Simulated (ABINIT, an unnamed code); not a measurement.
# Ca2Pb (Fm-3m): one start, several treatments of the self-energy, part 2 of 2

Aim: compare treatments of exchange, screening and correlation for the gap of Ca2Pb (Fm-3m).

ABINIT 10.8.3.22 (patched build); LDA and many-body steps on it, plane waves. Known limits of the many-body steps: not at the basis limit; exchange with frozen shells missing; mesh may overstate the screening; no spin-orbit coupling; coarse k mesh.

So far. Step 5 (G0W0, Hybertsen-Louie plasmon pole): Against G0W0 in ABINIT (2×2×2 mesh, 89 bands, screening to 114.3 eV, Godby-Needs plasmon pole), the gap moves by −0.114 eV. Step 6 (G0W0, Engel-Farid plasmon pole): Against G0W0 in ABINIT (2×2×2 mesh, 89 bands, screening to 114.3 eV, Godby-Needs plasmon pole), the gap moves by −0.035 eV.

## (7) One-shot COHSEX

This step: one-shot COHSEX on LDA, plane waves, norm-conserving pseudopotentials.

File run.abi:

```
acell 3*1.0 Angstrom
rprim 
  0.000000000000 3.801573480000 3.801573480000
  3.801573480000 0.000000000000 3.801573480000
  3.801573480000 3.801573480000 0.000000000000
ntypat 2
znucl 20 82
natom 3
typat 1 1 2
xred 
  0.750000000000 0.750000000000 0.750000000000
  0.250000000000 0.250000000000 0.250000000000
  0.000000000000 0.000000000000 0.000000000000
pp_dirpath "pseudos"
pseudos "Ca.upf, Pb.upf"
ecut 30
ngkpt 2 2 2
nshiftk 1
shiftk 0 0 0
kptopt 1
chksymbreak 0
istwfk *1
occopt 1
irdwfk 1
optdriver 4
nband 89
gwcalctyp 7
ecutsigx 30
symsigma 1
nkptgw 3
kptgw 
  0.5000000000 0.0000000000 0.0000000000
  0.5000000000 0.5000000000 0.0000000000
  0.0000000000 0.0000000000 0.0000000000
bdgw 
  16 20
  16 19
  15 20
ecuteps 4.2
irdscr 1
indata_prefix "in"
outdata_prefix "out"
tmpdata_prefix "tmp"
```

On the command line:

```console
$ abinit run.abi > log
```

Numbers of over 12 decimals in the logs are rounded to 6 here.

The program printed:

```text
.Version 10.8.3.22 of ABINIT. v10.8.2 released Aug 2026.

 Symmetries : space group Fm -3 m (#225); Bravais cF (face-center cubic)
[... echo of the input left out ...]
== DATASET  1 ==================================================================
-   mpi_nproc: 1, omp_nthreads: -1 (-1 if OMP is not activated)

--- !DatasetInfo
iteration_state: {dtset: 1, }
dimensions: {natom: 3, nkpt: 3, mband: 89, nsppol: 1, nspinor: 1, nspden: 1, mpw: 5817, }
cutoff_energies: {ecut:  30.0, pawecutdg:  -1.0, }
[...]
Minimum direct gap =   1.7730 [eV], located at k-point      :   0.0000  0.0000  0.0000
   Fundamental gap    =   1.6175 [eV], Top of valence bands at :   0.5000  0.0000  0.0000
                                       Bottom of conduction at :   0.5000  0.5000  0.0000

== END DATASET(S) ==============================================================
================================================================================

 -outvars: echo values of variables after computation  --------
           etotal      0.0000000000E+00
            nband          89
             nkpt           3
          spgroup         225
 [... the other variables as echoed above ...]

 Calculation completed.
```

This step gave:

- quasiparticle gap on the points computed: 1.617 eV
- starting gap on the mesh: 0.6721 eV
- k of the valence top: 0.5, 0, 0
- k of the conduction bottom: 0.5, 0.5, 0
- least direct quasiparticle gap on the computed points: 1.773 eV

Against G0W0 in ABINIT (2×2×2 mesh, 89 bands, screening to 114.3 eV, Godby-Needs plasmon pole), the gap moves by +0.407 eV.

## (8) One-shot Hartree-Fock

This step: one-shot Hartree-Fock on LDA, plane waves, norm-conserving pseudopotentials.

Edit run.abi of step 7 so:

```diff
@@ -25,4 +25,4 @@
 optdriver 4
-nband 89
-gwcalctyp 7
+nband 21
+gwcalctyp 5
 ecutsigx 30
@@ -38,4 +38,4 @@
   15 20
-ecuteps 4.2
-irdscr 1
+ixc_sigma 40
+fftgw 31
 indata_prefix "in"
```

On the command line:

```console
$ abinit run.abi > log
```

The program printed:

```text
.Version 10.8.3.22 of ABINIT. v10.8.2 released Aug 2026.

 Symmetries : space group Fm -3 m (#225); Bravais cF (face-center cubic)
[... echo of the input left out ...]
== DATASET  1 ==================================================================
-   mpi_nproc: 1, omp_nthreads: -1 (-1 if OMP is not activated)

--- !DatasetInfo
iteration_state: {dtset: 1, }
dimensions: {natom: 3, nkpt: 3, mband: 21, nsppol: 1, nspinor: 1, nspden: 1, mpw: 5817, }
cutoff_energies: {ecut:  30.0, pawecutdg:  -1.0, }
[...]
Minimum direct gap =   5.9966 [eV], located at k-point      :   0.0000  0.0000  0.0000
   Fundamental gap    =   5.9966 [eV], Top of valence bands at :   0.0000  0.0000  0.0000
                                       Bottom of conduction at :   0.0000  0.0000  0.0000

== END DATASET(S) ==============================================================
================================================================================

 -outvars: echo values of variables after computation  --------
           etotal      0.0000000000E+00
            nband          21
             nkpt           3
          spgroup         225
 [... the other variables as echoed above ...]

 Calculation completed.
```

This step gave:

| Quantity | Value |
| --- | --- |
| quasiparticle gap on the points computed | 5.997 eV |
| starting gap on the mesh | 0.6721 eV |
| k of the valence top | 0, 0, 0 |
| k of the conduction bottom | 0, 0, 0 |
| least direct quasiparticle gap on the computed points | 5.997 eV |

Against G0W0 in ABINIT (2×2×2 mesh, 89 bands, screening to 114.3 eV, Godby-Needs plasmon pole), the gap moves by +4.787 eV.

## (9) Side by side

```
                               run   mesh  bands  screening cutoff (eV)  DFT gap (eV)  gap on the mesh (eV)  direct (eV)  ε∞ used
    G0W0, Godby-Needs plasmon pole  2×2×2     89                  114.3         0.672                 1.210        1.473    56.90
G0W0, Hybertsen-Louie plasmon pole  2×2×2     89                  114.3         0.672                 1.096        1.290    56.90
    G0W0, Engel-Farid plasmon pole  2×2×2     89                  114.3         0.672                 1.175        1.378    56.90
                   one-shot COHSEX  2×2×2     89                  114.3         0.672                 1.617        1.773    56.90
             one-shot Hartree-Fock  2×2×2      -                      -         0.672                 5.997        5.997        -
```

## (10) Outcome

```yaml
g0w0_godby_needs_plasmon_pole: 1.210 eV
g0w0_hybertsen_louie_plasmon_pole: 1.096 eV
g0w0_engel_farid_plasmon_pole: 1.175 eV
one_shot_cohsex: 1.617 eV
one_shot_hartree_fock: 5.997 eV
known_limits: not at the basis limit; exchange with frozen shells missing; mesh may overstate the screening; no spin-orbit coupling; coarse k mesh
```

What this shows: G0W0, Hybertsen-Louie plasmon pole: −0.114 eV against G0W0, Godby-Needs plasmon pole. G0W0, Engel-Farid plasmon pole: −0.035 eV against G0W0, Godby-Needs plasmon pole. One-shot COHSEX: +0.407 eV against G0W0, Godby-Needs plasmon pole. One-shot Hartree-Fock: +4.787 eV against G0W0, Godby-Needs plasmon pole. Bare exchange alone opens the gap to 6.00 eV; against G0W0, correlation takes back 4.79 eV. Static COHSEX lies above G0W0: it lacks the factor Z and overstates the Coulomb hole of the filled states. Bands and cutoff are finite, so the gap is not at the basis limit. The miss can reach some tenths of an eV and take either sign; the mesh is an error of its own. The 2×2×2 mesh is coarse for this cell, which bears on the long-range parts of exchange and screening. Where an edge is built on 6p states of lead, bismuth or thallium, scalar-relativistic gaps usually stand too wide, by a few tenths to over one eV. The norm-conserving file of at least one element keeps a d shell over frozen s and p shells of the same row. Exchange with those shells is missing from the self-energy, an error of 0.3 to 0.9 eV in cases checked, whose sign depends on which edge lies on those atoms. For the LDA start: The RPA ε∞ on this mesh reaches over 25; with a narrow direct gap a coarse mesh can overstate it, and the correction is then too small. The many-body steps are scalar-relativistic: spin-orbit coupling is not in them.

[Paths, hosts, dates, memory and timing lines, banners, echoed tables and standing remarks are left out of the program output.]

[Logs are printed without paths, hosts, clocks, repeated set-up lines and the standing remarks that a program may print on its own settings, such as how far it seeks lower states.]

[Runs of the session that timed out or met a known fault of the program may be left out.]

[Hosts, paths, dates, database ids (printed as entryN), source tags and the programs' standing remarks are cut or masked in the printed files.]

[G0W0 gaps are taken among the corrected bands and points alone; a level outside them can change the order at an edge.]

[Where the unnamed code stands beside ABINIT at settings called matched, ABINIT's density can come from a denser mesh and the files from another edition; pairs whose starting gaps differed by over 0.03 eV were left out, so agreement reads better than it is.]
